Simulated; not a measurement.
# How little is enough? Convergence of the optics of PbSe (Clausthalite)

Which mesh, basis and number of bands does the spectrum of PbSe (Clausthalite) need?

Method: DFT, PBE, plane-wave PAW, default files, scalar-relativistic, independent-particle optical response without local fields.

## Step 1: Set-up

Symmetry: Fm-3m, No. 225, cubic system. The conventional cell has a = 6.121 Å, b = 6.121 Å, c = 6.121 Å, α = 90.00°, β = 90.00°, γ = 90.00°. Nearest to Pb lie 6 Se at 3.06 Å. Se has 6 Pb at 3.06 Å nearest. Farther neighbours and most contacts between anions are not listed.

## Step 2: Ground state and bands

The self-consistent density comes first; it also tells whether there is a gap, which decides the occupations and the need for a Drude term.

input.yaml reads:

```yaml
crystal:
  lattice:
    - [0.0, 3.06065, 3.06065]
    - [3.06065, 0.0, 3.06065]
    - [3.06065, 3.06065, 0.0]
  atoms:
    - { symbol: Pb, position: [0.0, 0.0, 0.0] }
    - { symbol: Se, position: [0.5, 0.5, 0.5] }
kpoints:
  mp_grid: { grid: [6, 6, 6] }
  band_path:
    path:
      - [[0.0, 0.0, 0.0], [0.5, 0.0, 0.5], [0.5, 0.25, 0.75], [0.375, 0.375, 0.75], [0.0, 0.0, 0.0], [0.5, 0.5, 0.5], [0.625, 0.25, 0.625], [0.5, 0.25, 0.75], [0.5, 0.5, 0.5], [0.375, 0.375, 0.75]]
      - [[0.625, 0.25, 0.625], [0.5, 0.0, 0.5]]
    npoints: 5
scf:
  occupations: { method: fermi_dirac, width: 0.05 }
  n_extra_bands: 6
hamiltonian:
  xc: pbe
  pseudopotentials: { kind: paw }
output:
  forces: true
  stress: true
  populations: true
  write_bands: true
```

On the command line:

```console
$ dft run input.yaml --threads 4 --pin off --max-ram 8192MiB --backend cpu --events-out ev --progress --plain --runs-dir out
```

The program printed:

```text
[...]
Crystal: 2 atoms, lattice volume = 57.342 Å³
Basis set: ecut = 420 eV, 1139 PW (Γ), exchange–correlation on 60×60×60 points (8 copies of the dense FFT grid, shifted against one another)
Bands: 21, of which v1, the nominal top of the filled ones, is band 15 counted from 1 (14 counted from 0)
[...]
Space group: Fm-3m (ITA 225), of the structure as read, at distance tolerance 3.9e-5 Å
k-points: 16 of 216
[...]
preconditioner: auto → none  [insulator: Δε(μ)=0.288 eV  Ē_g=17.144 eV  σ=0.050 eV  W_gap=0.89  n_scr=14 (ndim 8)  ℏωp=21.9 eV  f_vac=0.019  D(μ)=0.07/eV (n_scr^D=0)  ε∞_Penn≈2.6]
[...]
SCF 1 converged in 7 iterations: F = -17376.606197 eV  dr2 = 3.92e-8
[...]
SCF converged after 7 iterations
Free energy (F): -17376.606197 eV
[...]
Fermi energy:    9.175156 eV
[...]
```

Wall time 1.5 s (4 threads of Arm Neoverse V1, shared host); peak memory 0.33 GiB.

There is a gap, 0.29 eV on the path, so no carriers' term is needed. The cell is left with a pressure of 2.4 GPa, as it stands unrelaxed at this level.

## Step 3: Spectrum

With the density converged, the vertical transitions are summed over the zone.

input.yaml, the sections that differ from step 2:

```yaml
kpoints:
  mp_grid: { grid: [6, 6, 6] }
scf:
  occupations: { method: gaussian, width: 0.02 }
output:
  optics:
    e_range: [0, 15]
    de: 0.05
    sigma: 0.15
    nscf_kmesh: { grid: [10, 10, 10] }
    bands: { spectra_wanted_up_to: 15 }
# crystal, hamiltonian: as in step 2
```

The program printed:

```text
[...]
Crystal: 2 atoms, lattice volume = 57.342 Å³
Basis set: ecut = 420 eV, 1139 PW (Γ)
Bands: 19, of which v1, the nominal top of the filled ones, is band 15 counted from 1 (14 counted from 0)
[...]
k-points: 16 of 216
[...]
SCF 1 converged in 10 iterations: F = -17376.605996 eV  dr2 = 3.51e-14
[...]
SCF converged after 10 iterations
Free energy (F): -17376.605996 eV
[...]
Fermi energy:    9.175880 eV
[...]
(head of the table of spectra)
# eps_inf(xx yy zz) = 22.957772 22.957772 22.957772
# eps_inf_bands = all
# eps_inf_summed_bands(xx yy zz) = 22.865098 22.865098 22.865098
# eps_inf_completed(xx yy zz) = 22.957772 22.957772 22.957772
# k_sum = mesh_cells
# eps2_relative_error = 0.0026
# eps_inf_relative_error = 0.0037
# f_sum_n_eff(xx yy zz) = 16.779627 16.779627 16.779627 of n_electrons = 30.000000
# f_sum_n_eff_momentum_only(xx yy zz) = 12.163530 12.163530 12.163530
# n_bands = 37
# n_bands_set_by = photon_energy
# valid_up_to_ev = 23.266408
# evaluated_top_ev = 75.950000
# all_electron_strengths = true
# band_completion = completed
# lanczos_steps = 8
# wanted_up_to_ev = 15.000000
# change_inside_cells = 0.0006 (estimated)
```

Wall time 8.9 s (4 threads); peak memory 0.74 GiB; 32 s of CPU time.

Im ε, any direction against photon energy; read off at these points:

```csv
photon energy (eV),"Im ε, any direction"
0.0,0
0.5,1.66
1.0,4.37
1.5,10.8
2.0,25.0
2.5,50.8
3.0,24.5
3.5,14.6
4.0,8.20
4.5,4.98
5.0,3.42
5.5,2.82
6.0,2.47
6.5,2.69
7.0,3.90
7.5,2.97
8.0,4.57
8.5,2.92
9.0,2.19
9.5,2.20
10.0,2.14
10.5,1.75
11.0,1.55
11.5,1.34
12.0,1.15
12.5,0.953
13.0,0.825
13.5,0.619
14.0,0.448
14.5,0.390
15.0,0.347
```

The Im ε, any direction has its highest peak at 2.55 eV. 

## Step 4: K-mesh of the sum at mesh points

A plain sum over mesh points converges slowly, because sharp features of the joint density of states are sampled at few places.

input.yaml: that of step 3 with these lines changed.

```diff
@@ -20,3 +20,4 @@
     sigma: 0.15
-    nscf_kmesh: { grid: [10, 10, 10] }
+    nscf_kmesh: { grid: [4, 4, 4] }
+    kdotp_interpolation: "off"
     bands: { spectra_wanted_up_to: 15 }
```

The other runs of the series differ from it in this setting alone.

```csv
k-mesh of the sum at mesh points,"electronic dielectric constant ε∞, mean over x, y and z (by symmetry where fewer were run)",against the last (%),curve against the last (%),time,memory (GiB)
4×4×4,148.2,+558.57,87.9,2.1 s,0.32
5×5×5,19.03,-15.46,53.7,2.3 s,0.32
7×7×7,20.76,-7.76,42.7,2.9 s,0.35
9×9×9,21.18,-5.88,35.7,4 s,0.38
12×12×12,26.23,+16.54,24.0,5.9 s,0.47
17×17×17,22.51,+0.00,0.0,12 s,0.69
```

The curve's departure is the area between Im ε of a run and of the last, over the area under the last, as far as both reach. Times are for 4 threads of Arm Neoverse V1, shared host.

The Im ε has structure finer than the step of the table below, so its rows give means over 0.5 eV, whole bins alone (the curve runs from 0 to 15 eV). Peaks (eV: height): 4×4×4 0.30: 169, 1.70: 115, 3.00: 66.8; 9×9×9 1.25: 17.4, 2.30: 74.9, 2.85: 52.1; 17×17×17 2.50: 51.1.

The runs together. The Im ε by photon energy; means over each step:

```csv
photon energy (eV),4×4×4,9×9×9,17×17×17
0.5,57.7,0.213,0.909
1.0,0.00150,4.73,4.04
1.5,39.1,7.69,10.8
2.0,33.2,24.3,26.4
2.5,17.3,45.0,46.3
3.0,48.7,29.7,27.0
3.5,5.27,12.4,13.4
4.0,13.0,10.2,9.85
4.5,4.49,5.27,4.28
5.0,0.995,3.46,3.49
5.5,3.64,2.09,2.99
6.0,2.60,2.83,2.36
6.5,0.928,2.76,2.84
7.0,4.68,3.35,3.38
7.5,2.33,3.22,3.11
8.0,4.74,4.24,4.17
8.5,3.83,2.90,2.96
9.0,1.32,2.22,2.32
9.5,3.72,2.13,2.23
10.0,1.49,2.38,2.13
10.5,1.49,1.56,1.74
11.0,0.974,1.56,1.53
11.5,1.31,1.45,1.34
12.0,1.40,1.14,1.16
12.5,0.999,0.882,0.958
13.0,0.592,0.780,0.823
13.5,1.04,0.718,0.614
14.0,0.370,0.440,0.464
14.5,0.516,0.306,0.377
```

The last two runs still differ by 16.5 %, so the k-mesh of the sum at mesh points isn't converged to 1 % within this series. The curve still moves by 24 % between the last two runs.

## Step 5: K-mesh with k·p interpolation

Interpolation inside the mesh's cells should converge on much coarser meshes.

input.yaml: that of step 4 with these lines changed.

```diff
@@ -21,3 +21,2 @@
     nscf_kmesh: { grid: [4, 4, 4] }
-    kdotp_interpolation: "off"
     bands: { spectra_wanted_up_to: 15 }
```

The other runs of the series differ from it in this setting alone.

```csv
k-mesh with k·p interpolation,"electronic dielectric constant ε∞, mean over x, y and z (by symmetry where fewer were run)",against the last (%),main peak (eV),curve against the last (%),time,memory (GiB)
4×4×4,22.96,-0.02,2.54,0.2,5.2 s,0.53
6×6×6,22.92,-0.18,2.54,0.4,4.8 s,0.57
8×8×8,22.97,+0.00,2.54,0.0,11 s,0.65
10×10×10,22.96,-0.03,2.54,0.1,8.9 s,0.74
14×14×14,22.96,+0.00,2.54,0.0,17 s,1
```

Times are for 4 threads of Arm Neoverse V1, shared host.

The runs together. Im ε against photon energy; read off at these points:

```csv
photon energy (eV),4×4×4,8×8×8 = 14×14×14
0.0,0,0
0.5,1.67,1.66
1.0,4.39,4.38
1.5,10.7,10.7
2.0,25.0,25.0
2.5,50.8,50.8
3.0,24.6,24.5
3.5,14.6,14.6
4.0,8.21,8.19
4.5,4.99,4.98
5.0,3.43,3.42
5.5,2.82,2.82
6.0,2.48,2.47
6.5,2.70,2.69
7.0,3.90,3.90
7.5,2.96,2.97
8.0,4.57,4.57
8.5,2.92,2.92
9.0,2.19,2.19
9.5,2.21,2.21
10.0,2.15,2.15
10.5,1.75,1.75
11.0,1.54,1.55
11.5,1.34,1.34
12.0,1.15,1.15
12.5,0.955,0.954
13.0,0.826,0.826
13.5,0.619,0.619
14.0,0.448,0.448
14.5,0.390,0.390
15.0,0.345,0.347
```

Even the cheapest run, 4×4×4, lies within 1 % of the last. The whole curve is within 5 % from 4×4×4 on.

## Step 6: Number of bands

Each empty band adds transitions at higher energy and a little to the static response.

input.yaml: that of step 5 with these lines changed.

```diff
@@ -20,3 +20,3 @@
     sigma: 0.15
-    nscf_kmesh: { grid: [4, 4, 4] }
-    bands: { spectra_wanted_up_to: 15 }
+    nscf_kmesh: { grid: [10, 10, 10] }
+    bands: { spectra_wanted_up_to: 6 }
```

The other runs of the series differ from it in this setting alone.

```csv
number of bands,ε∞ from the summed bands alone,against the last (%),main peak (eV),time,memory (GiB)
24 bands,22.75,-0.85,2.54,7.5 s,0.61
29 bands,22.8,-0.60,2.54,8.2 s,0.68
37 bands,22.87,-0.33,2.54,8.9 s,0.74
55 bands,22.92,-0.08,2.54,12 s,0.82
77 bands,22.94,+0.00,2.54,15 s,0.96
```

Times are for 4 threads of Arm Neoverse V1, shared host.

The runs together. Im ε against photon energy; read off at these points:

```csv
photon energy (eV),24 bands = 37 bands,77 bands
0.000,0,0
0.250,0.431,0.431
0.500,1.66,1.65
0.750,2.72,2.72
1.000,4.37,4.37
1.250,6.78,6.78
1.500,10.8,10.8
1.750,15.5,15.5
2.000,25.0,25.0
2.250,38.8,38.8
2.500,50.8,50.8
2.550,51.1,51.1
2.750,41.1,41.0
3.000,24.5,24.5
3.250,17.7,17.7
3.500,14.6,14.6
3.750,11.0,11.0
4.000,8.21,8.20
4.250,6.30,6.29
4.500,4.98,4.98
4.750,4.11,4.11
5.000,3.43,3.42
5.250,2.96,2.96
5.500,2.82,2.82
5.750,2.75,2.75
6.000,2.47,2.47
6.250,2.44,2.44
6.500,2.69,2.69
6.750,3.19,3.19
7.000,3.90,3.9
7.250,2.59,2.59
7.500,2.97,2.97
7.750,4.02,4.03
8.000,4.56,4.57
8.250,3.45,3.45
8.500,2.92,2.92
```

Even the cheapest run, 24 bands, lies within 1 % of the last. With the program's estimate for the higher bands added, the runs give 22.96 to 22.96, so the estimate removes most of this error.

## Step 7: Basis size

The basis has to describe filled and empty states alike.

input.yaml: that of step 6 with these lines changed.

```diff
@@ -15,2 +15,4 @@
   pseudopotentials: { kind: paw }
+basis:
+  ecutwfc: 230.0
 output:
@@ -21,2 +23,2 @@
     nscf_kmesh: { grid: [10, 10, 10] }
-    bands: { spectra_wanted_up_to: 6 }
+    bands: { spectra_wanted_up_to: 15 }
```

The other runs of the series differ from it in this setting alone.

```csv
basis size,"electronic dielectric constant ε∞, mean over x, y and z (by symmetry where fewer were run)",against the last (%),main peak (eV),curve against the last (%),time,memory (GiB)
230 eV,20.52,-10.60,2.66,13.8,5.8 s,0.65
290 eV,22.75,-0.90,2.55,1.2,6.6 s,0.66
360 eV,22.96,+0.01,2.54,0.0,8.3 s,0.7
420 eV,22.96,+0.01,2.54,0.0,8.9 s,0.74
520 eV,22.96,+0.00,2.54,0.0,13 s,0.77
670 eV,22.96,+0.00,2.54,0.0,16 s,0.84
```

Times are for 4 threads of Arm Neoverse V1, shared host.

From 290 eV on, the result stays within 1 % of the last run, at 42 % of its time. The whole curve is within 5 % from 290 eV on.

## Step 8: Outcome

| Property | Result |
| --- | --- |
| k-mesh of the sum at mesh points | not converged (22.51, 12 s) |
| k-mesh with k·p interpolation | 4×4×4 (22.96, 5.2 s) |
| number of bands | 24 bands (22.75, 7.5 s) |
| basis size | 290 eV (22.75, 6.6 s) |

What this shows: Settings that hold the static response within 1 %: basis size: 290 eV; number of bands (summed bands alone): 24 bands; k-mesh with k·p interpolation: 4×4×4. Not converged here: k-mesh of the sum at mesh points. The static response is most sensitive to the k-mesh of the sum at mesh points, where the cheapest run is off by 558.6 %. For the whole curve within 5 %: k-mesh with k·p interpolation: 4×4×4; basis size: 290 eV. Converging each setting alone doesn't prove that they hold together. Convergence concerns the numerics only. Excitons and phonon-assisted transitions are missing, and so are local fields; PBE gaps are as a rule too small, which pulls the onset down and ε∞ up, while the missing spin-orbit coupling works the other way with such heavy atoms. In the base run ε includes the program's bounded estimate of what the bands above those summed add. Spin-orbit coupling is left out although heavy atoms are present.

[Logs are printed without paths, hosts, clocks, repeated set-up lines and the standing remarks that a program may print on its own settings, such as how far it seeks lower states.]

[Hosts, paths, dates, database ids (printed as entryN), source tags and the programs' standing remarks are cut or masked in the printed files.]
